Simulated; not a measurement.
# MgI2 (layers cut from the bulk crystal): the gap up the ladder of methods, part 2 of 2

What gap does each level of theory give for MgI2 (layers cut from the bulk crystal), and in what time?

Density functionals, hybrids and G0W0, plane waves, PAW. Known limits of the many-body steps: finite bands, screening cutoff and k mesh; no spin-orbit coupling in G0W0; screening cutoff under 40 eV in some runs.

So far. Step 3 (PBE+SOC on the 6×6×1 mesh): Over mesh and listed points the gap is 3.234 eV, from k = Γ to k = (0.500, 0.000, 0.000). The least direct gap found is 3.547 eV, at k = Γ. PBE+SOC against PBE: 3.234 − 3.589 = −0.355 eV, with the same mesh, set of files (read in its fully relativistic form for the spin-orbit run) and cutoff, and both edges at the same k points.

## 5. G0W0@PBE, 6×6×1 mesh, 1006 empty bands, screening to 65 eV, PAW set soft_1 files

G0W0 replaces the xc potential by a self-energy built once from the orbitals of the start. Levels are corrected in the window of bands that the input names, at points of the mesh.

This step: G0W0 on PBE, plane waves, PAW; PAW set soft_1.

The input, input.yaml:

```yaml
crystal:
  lattice:
    - [4.128293929, 0.0, 0.0]
    - [-2.0641469645, 3.5752074168, 0.0]
    - [0.0, 0.0, 57.3]
  atoms:
    - { symbol: I, position: [0.6666666667, 0.3333333333, 0.3513382712] }
    - { symbol: Mg, position: [0.0, 0.0, 0.3806744488] }
    - { symbol: I, position: [0.3333333333, 0.6666666667, 0.4099467153] }
    - { symbol: I, position: [0.6666666667, 0.3333333333, 0.470761918] }
    - { symbol: Mg, position: [0.0, 0.0, 0.5] }
    - { symbol: I, position: [0.3333333333, 0.6666666667, 0.529238082] }
    - { symbol: I, position: [0.6666666667, 0.3333333333, 0.5900532847] }
    - { symbol: Mg, position: [0.0, 0.0, 0.6193255512] }
    - { symbol: I, position: [0.3333333333, 0.6666666667, 0.6486617288] }
  periodic: [true, true, false]
kpoints:
  mp_grid: { grid: [6, 6, 1] }
hamiltonian:
  xc: pbe
  pseudopotentials: { kind: paw, paw: { folder: soft_1 } }
scf:
  occupations: { method: fixed }
  convergence: { dr2_threshold: 1.0e-10 }
gw:
  n_empty_bands: 1006
  ecut_chi: 65.0
  qp_bands: [v3, c3]
  qp_kpoints: band_edges
  screening: { model: contour_deformation }
```

On the command line:

```sh
dft run input.yaml --threads 3 --pin off --max-ram 92160MiB --backend cuda --events-out ev --progress --plain --runs-dir out --devices 1 --max-vram 13GiB
```

Numbers of over 12 decimals in the logs are rounded to 6 here.

The program printed:

```text
GPUs: using 1 of 1 available (devices: 1).
[...]
GPU FFT provider: cuFFT
GPU libraries: cuBLAS 13.8.2, cuFFT 12.4.0, cuSOLVER 12.3.4
Crystal: 9 atoms, lattice volume = 845.720 Å³
Basis set: ecut = 420 eV, 16331 PW (Γ)
Bands: 80, of which v1, the nominal top of the filled ones, is band 66 counted from 1 (65 counted from 0)
Symmetry: 12 space group operations
[...]
k-points: 7 of 36
[...]
1    65     -6.4439   -17.6760     1.6776   -14.9388  0.7947    -7.5189    -7.5035  root
[...]
6    66     -6.9282   -17.2993     1.8470   -14.3564  0.7902    -8.0419    -8.0241  root
     6    67     -2.2837    -6.4362    -3.2739   -10.4408  0.8155    -1.5471    -1.5530  root
     6    68     -1.9577    -6.8364    -3.3219   -11.0032  0.8117    -1.1042    -1.1129  root
     6    69     -1.5968    -7.4557    -3.4852   -11.8530  0.8062    -0.6739    -0.6847  root
[key lines of the parts left out:]
SCF converged after 12 iterations
Free energy (F): -50858.960078 eV
Fermi energy:    -6.325795 eV
```

Run time: 87 s. Hardware: 1 × NVIDIA H100 80GB HBM3 (shared by 6 runs) with 3 threads of AMD EPYC 7R13 (Zen 3), shared host; peak memory 4.8 GiB.

Numbers from this step:

* bands summed: 1072
* plane waves in the screening matrix: 1029
* G0W0 gap over the corrected points: 5.341 eV
* k of the valence top: 0, 0, 0
* k of the conduction bottom: 0, -0.5, 0
* starting gap on the mesh: 3.589 eV
* Z at the valence top: 0.7964
* Z at the conduction bottom: 0.8176
* least direct G0W0 gap over the corrected points: 5.687 eV

Over 6 of 7 irreducible mesh points the G0W0 gap is 5.341 eV, from k = Γ to k = (0.000, -0.500, 0.000). The PBE gap of this run on the mesh is 3.589 eV. The two states that bound the G0W0 gap lie that far apart at the start, so the correction of the gap is 5.341 − 3.589 = +1.752 eV.

## 6. The ladder

Each gap is the least one over the points named; times are wall times on shared hosts, not benchmarks. A G0W0 time includes the run's own self-consistent start. Runs with listed points see these and the mesh alone, so an edge that moves elsewhere is missed. Rows marked * are further runs, not shown as steps, whose inputs differ from the G0W0 step on the same start in the columns given; solver thresholds can differ too. Symmetry makes (0.500, 0.000, 0.000) and (0.000, -0.500, 0.000) one point.

| level | mesh | files, cutoff | bands summed, screening | points | gap (eV) | valence top | conduction bottom | least direct gap (eV) | time |
| --- | --- | --- | --- | --- | --- | --- | --- | --- | --- |
| PBE | 6×6×1 | soft_1 PAW, 420 eV | - | mesh and path | 3.589 | Γ | (0.500, 0.000, 0.000) | 3.900 | 11 s |
| PBE+SOC | 6×6×1 | soft_1 PAW, 420 eV | - | mesh and listed points | 3.234 | Γ | (0.500, 0.000, 0.000) | 3.547 | 12 s |
| HSE06 | 6×6×1 | soft_1 PAW, 420 eV | - | mesh and listed points | 4.547 | Γ | (0.500, 0.000, 0.000) | 4.926 | 69 s |
| G0W0@PBE* | 6×6×1 | soft_1 PAW, 420 eV | 480, 36 eV | 6 of 7 irreducible mesh points | 5.215 | Γ | (0.000, -0.500, 0.000) | 5.508 | 40 s |
| G0W0@PBE | 6×6×1 | soft_1 PAW, 420 eV | 1072, 65 eV | 6 of 7 irreducible mesh points | 5.341 | Γ | (0.000, -0.500, 0.000) | 5.687 | 87 s |

## 7. What came out

* PBE, over mesh and path: 3.589 eV
* PBE+SOC, over mesh and listed points: 3.234 eV
* HSE06, over mesh and listed points: 4.547 eV
* G0W0@PBE (1072 bands, 6×6×1), over 6 of 7 irreducible mesh points: 5.341 eV
* known limits: finite bands, screening cutoff and k mesh; no spin-orbit coupling in G0W0; screening cutoff under 40 eV in some runs

In words: The rows run from 3.234 eV (PBE+SOC) to 5.341 eV (G0W0@PBE (1072 bands, 6×6×1)). They differ in bands and screening cutoff of G0W0 and the points over which the gap was sought as well as in level, so only pairs that share these are like for like. PBE+SOC against PBE: 3.234 − 3.589 = −0.355 eV, with the same mesh, set of files (read in its fully relativistic form for the spin-orbit run) and cutoff, and both edges at the same k points. The spin-orbit run sees mesh and listed points alone, so its gap is an upper bound: the coupling can move an edge off these points, and the change over the zone, its sign included where it is small, is not known. HSE06 against PBE: 4.547 − 3.589 = +0.958 eV, with the same mesh, files and cutoff, and both edges at the same k points. G0W0@PBE (1072 bands, 6×6×1) moves the gap of its own start on the mesh by 5.341 − 3.589 = +1.752 eV, between the same two levels. Both edges that PBE shows over mesh and path lie at k points where levels were corrected. Levels at other points were not corrected, so a lower G0W0 gap elsewhere in the zone is not ruled out. What spin-orbit coupling does to the G0W0 levels was not computed, so no sum with the G0W0 gap is formed. For G0W0@PBE: from 480 bands and 36 eV to 1072 bands and 65 eV the gap moves by 5.341 − 5.215 = +0.126 eV; bands and screening cutoff rise together, so their parts are not told apart. Two runs can't test a law of convergence, so the limit is not known. The G0W0 runs are scalar-relativistic. No pair of G0W0 runs that differ in the mesh alone is shown (6×6×1 is a supercell whose nearest images lie 25 Å apart), so the error from the mesh is not known here. G0W0 is shown with one set of atomic data (soft_1 PAW), so the error from the files is not known here. A screening cutoff under 40 eV is crude: G0W0@PBE with 480 bands at 36 eV.

[Paths, hosts, dates, memory and timing lines, banners, echoed tables and standing remarks are left out of the program output.]

[Logs are printed without paths, hosts, clocks, repeated set-up lines and the standing remarks that a program may print on its own settings, such as how far it seeks lower states.]

[Runs of the session that timed out or met a known fault of the program may be left out.]

[Cells called generated may have been cut or substituted from an entry of the Crystallography Open Database or the Materials Project.]

[Hosts, paths, dates, database ids (printed as entryN), source tags and the programs' standing remarks are cut or masked in the printed files.]
